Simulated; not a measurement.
# GaN (Fm-3m): phonons and vibrational spectra, part 3 of 3

Wanted: phonon frequencies of GaN (Fm-3m) and what follows from them.

DFT LDA, scalar-relativistic, plane waves, norm-conserving pseudopotentials.

So far. Step 4 (Tight relaxation): The forces vanish by symmetry and the pressure is 0.000 GPa, within the tolerances set. The cell now holds 9.12 Å³/atom. Step 5 (Linear response at the zone centre): Before it was imposed, the acoustic sum rule was missed by 7.9e-4 eV/Å² and the charge sum rule by 6.0e-4 e. Small misses are needed for a sound result but don't prove that mesh and cutoff are converged. The lowest optical mode is real, 249 cm⁻¹. The relaxed cell has a = 4.179 Å (conventional setting).

## (6) The dispersion (continued)

The partial phonon density of states has structure finer than the step of the table below, so its rows give means over 25 cm⁻¹, whole bins alone (the curve runs from -10 to 691 cm⁻¹). Peaks (cm⁻¹: height): Ga 166.3: 0.0331, 254.5: 0.0180; N 258.9: 0.00862, 316.2: 0.00734, 422.0: 0.00898, 638.1: 0.0144.

Phonopy on the run's constants, 21x21x21 mesh, Gaussian sigma 5.0 cm-1. Interpolated from a 4×4×4 q mesh. Table of partial phonon density of states by wavenumber; means over each step; values in 1/cm⁻¹/cell:

```tsv
wavenumber (cm⁻¹)	Ga	N
25	7.2e-5	1.2e-5
50	3.6e-4	6.0e-5
75	9.8e-4	1.2e-4
100	0.00287	2.3e-4
125	0.00803	3.5e-4
150	0.0235	3.8e-4
175	0.0270	2.5e-4
200	0.0136	0.00153
225	0.00655	0.00479
250	0.0127	0.00648
275	0.0107	0.00614
300	0.00687	0.00564
325	0.00196	0.00601
350	0.00122	0.00598
375	0.00172	0.00663
400	3.5e-4	0.00749
425	1.6e-4	0.00802
450	1.0e-4	0.00624
475	5.2e-5	0.00535
500	2.3e-5	0.00467
525	7.4e-6	0.00360
550	0	0.00182
575	7.6e-6	0.00529
600	7.6e-5	0.00936
625	4.0e-4	0.0131
650	6.9e-4	0.0101
675	4.6e-5	3.5e-4
```

Second derivatives of the energy by pair, one row for each kind of neighbour of each atom listed. Each entry sums the pair over the periodic images of the supercell that the q mesh stands for, and in a polar crystal it holds the long-range dipole part too. Force constants by pair, by row:

```tsv
atom	neighbour	distance (Å)	third of the trace (eV/Å²)	along the pair's line (eV/Å²)
Ga1	itself	0	12.37	–
Ga1	N	2.09	-1.07	-0.8196
Ga1	Ga	2.955	-0.2283	-3.133
Ga1	N	3.619	-0.0369	0.7654
Ga1	Ga	4.179	-0.5912	-1.547
Ga1	N	4.673	0.0884	0.6096
Ga1	Ga	5.119	-0.0489	-0.3937
Ga1	Ga	5.91	0.062	-0.4794
Ga1	N	6.269	0.0623	0.2393
N2	itself	0	11.29	–
N2	Ga	2.09	-1.07	-0.8196
N2	N	2.955	-0.4417	-2.807
N2	Ga	3.619	-0.0369	0.7654
N2	N	4.179	0.1423	-0.1967
N2	Ga	4.673	0.0884	0.6096
N2	N	5.119	-0.054	-0.2981
N2	N	5.91	-0.355	-1.088
N2	Ga	6.269	0.0623	0.2393
```

Harmonic thermodynamic functions per atom, from the density of states. Interpolated from a 4×4×4 q mesh. Thermodynamic functions, by row:

```tsv
T (K)	F_vib (meV/atom)	S (J/mol-atom/K)	C_V (J/mol-atom/K)
0	60.84	0	0
50	60.78	0.619	2.097
100	59.67	3.966	8.197
200	51.15	12.43	16.18
300	34.33	19.8	19.97
400	10.58	25.83	21.84
500	-18.86	30.82	22.85
600	-53.05	35.05	23.44
700	-91.3	38.69	23.82
800	-133.1	41.89	24.07
900	-178	44.73	24.25
1000	-225.7	47.3	24.38
```

Harmonic mean-square displacement, third of the trace. Interpolated from a 4×4×4 q mesh. Mean square displacements, by row:

```tsv
T (K)	Ga1 U_eq (Å²)	N2 U_eq (Å²)
0	0.00131	0.00306
100	0.00163	0.00321
300	0.00355	0.00482
600	0.00682	0.00832
```

Symmetry leaves 8 wavevectors to solve. The lowest mode among them, the acoustic zeros apart, lies at q = (0, 0, 0.25) and is real, 118 cm⁻¹.

## (7) Another isotope, element Ga, natural mass 69.723 amu

An isotope changes the mass and not the force constants, so no new electronic calculation is needed; the shifts show which modes move this element.

The same force constants with the mass of Ga changed from 69.723 to 70.925 u (phonopy, no LO-TO term). Both lists are sorted by frequency; levels can cross, so a row need not hold one and the same mode. Modes under 3 cm⁻¹ are left out. Isotope shifts, by row:

```tsv
q	rank	natural mass (cm⁻¹)	changed mass (cm⁻¹)
0 0 0	4	249.4	249.1
0 0 0	5	249.4	249.1
0 0 0	6	249.4	249.1
0 0 0.25	1	117.8	116.8
0 0 0.25	2	117.8	116.8
0 0 0.25	3	254.3	254.2
0 0 0.25	4	254.3	254.2
0 0 0.25	5	265.9	263.9
0 0 0.25	6	660.4	659.8
0 0 -0.5	1	155	153.7
0 0 -0.5	2	155	153.7
0 0 -0.5	3	188.5	188.5
0 0 -0.5	4	188.5	188.5
0 0 -0.5	5	377.8	374.6
0 0 -0.5	6	649.6	649.6
0 0.25 0.25	1	136.7	135.5
0 0.25 0.25	2	136.7	135.5
0 0.25 0.25	3	227.5	225.7
0 0.25 0.25	4	370.2	370.1
0 0.25 0.25	5	370.2	370.1
0 0.25 0.25	6	624.2	623.9
```

A mode of this element alone would shift by -0.85 %. The highest zone-centre frequency without the field goes from 249.4 to 249.1 cm⁻¹ (-0.1 %). The product of the frequency ratios over all optical modes at Γ is 0.996; the product rule, (m/m′)^(3k/2) (M′/M)^(3/2) with k = 1 such atoms and M the mass of the cell, gives 0.996.

## (8) Another isotope, element N, natural mass 14.007 amu

The same for N, from 14.01 to 15.00 u.

The same force constants with the mass of N changed from 14.007 to 15.000 u (phonopy, no LO-TO term). Both lists are sorted by frequency; levels can cross, so a row need not hold one and the same mode. Modes under 3 cm⁻¹ are left out. Isotope shifts, by row:

```tsv
q	rank	natural mass (cm⁻¹)	changed mass (cm⁻¹)
0 0 0	4	249.4	242.5
0 0 0	5	249.4	242.5
0 0 0	6	249.4	242.5
0 0 0.25	1	117.8	117.5
0 0 0.25	2	117.8	117.5
0 0 0.25	3	254.3	246.3
0 0 0.25	4	254.3	246.3
0 0 0.25	5	265.9	264.9
0 0 0.25	6	660.4	640.7
0 0 -0.5	1	155	155
0 0 -0.5	2	155	155
0 0 -0.5	3	188.5	182.2
0 0 -0.5	4	188.5	182.2
0 0 -0.5	5	377.8	377.8
0 0 -0.5	6	649.6	627.8
0 0.25 0.25	1	136.7	136.5
0 0.25 0.25	2	136.7	136.5
0 0.25 0.25	3	227.5	227
0 0.25 0.25	4	370.2	358
0 0.25 0.25	5	370.2	358
0 0.25 0.25	6	624.2	604.5
```

A mode of this element alone would shift by -3.37 %. The highest zone-centre frequency without the field goes from 249.4 to 242.5 cm⁻¹ (-2.8 %). The product of the frequency ratios over all optical modes at Γ is 0.918; the product rule, (m/m′)^(3k/2) (M′/M)^(3/2) with k = 1 such atoms and M the mass of the cell, gives 0.918.

## (9) What came out

| Quantity | Value |
| --- | --- |
| space group after relaxation (within 0.01 Å) | Fm-3m |
| volume per atom | 9.12 Å³ |
| gap on the k-mesh | 0.616 eV |
| highest optical mode at the zone centre (no LO-TO term) | 249 cm⁻¹ |
| top of the zone-centre spectrum with the field | 659 cm⁻¹ |
| lowest optical zone-centre mode | 249 cm⁻¹ |
| mean high-frequency dielectric constant | 8.01 |
| mean static dielectric constant | 56.0 |
| largest Born charge (third of the trace) | 3.59 e |
| lowest mode on the q mesh (acoustic modes at Γ apart) | 118 cm⁻¹ |
| highest frequency on the path or at a solved wavevector | 661 cm⁻¹ |
| zero-point energy per atom | 60.8 meV |
| heat capacity at 300 K | 20.0 J/(mol atoms K) |
| vibrational entropy at 300 K | 19.8 J/(mol atoms K) |
| Debye temperature (second moment) | 682 K |
| imaginary modes on the 4×4×4 q mesh | none |

The structure is a minimum as far as tested: no mode is imaginary at the 8 irreducible wavevectors of the 4×4×4 mesh, and the softest away from the acoustic zeros lies at 118 cm⁻¹. Without the field, the optical modes at Γ form one degenerate level at 249 cm⁻¹. The highest mode in this list at Γ, 249.4 cm⁻¹, is mostly motion of N (83 % of the kinetic energy). With the macroscopic field of the longitudinal modes the top of the zone-centre spectrum lies at 659 cm⁻¹, against 249 cm⁻¹ without it. Lattice motion raises the mean dielectric constant from 8.012 to 55.97. The strongest infrared line is at 249 cm⁻¹. No mode is Raman active to first order. These are harmonic frequencies at zero temperature: anharmonic shifts, linewidths and thermal expansion are left out.

Measured cost of this study's runs, whether or not they are used above (LDA, GaN, 2 atoms, cutoff 1142.9 eV), all on 4 threads of Arm Neoverse V1, shared host:

| run | k-mesh | q-mesh | wall time |
| --- | --- | --- | --- |
| SCF | 8×8×8 | – | 0.48 s |
| cell relaxation | 8×8×8 | – | 2.4 s |
| cell relaxation | 10×10×10 | – | 1.8 s |
| cell relaxation | 12×12×12 | – | 4 s |
| DFPT phonons and Raman tensors | 12×12×12 | – | 2.3 min |
| DFPT phonons | 12×12×12 | 4×4×4 | 3.6 min |

[Logs are printed without paths, hosts, clocks, repeated set-up lines and the standing remarks that a program may print on its own settings, such as how far it seeks lower states.]

[Hosts, paths, dates, database ids (printed as entryN), source tags and the programs' standing remarks are cut or masked in the printed files.]
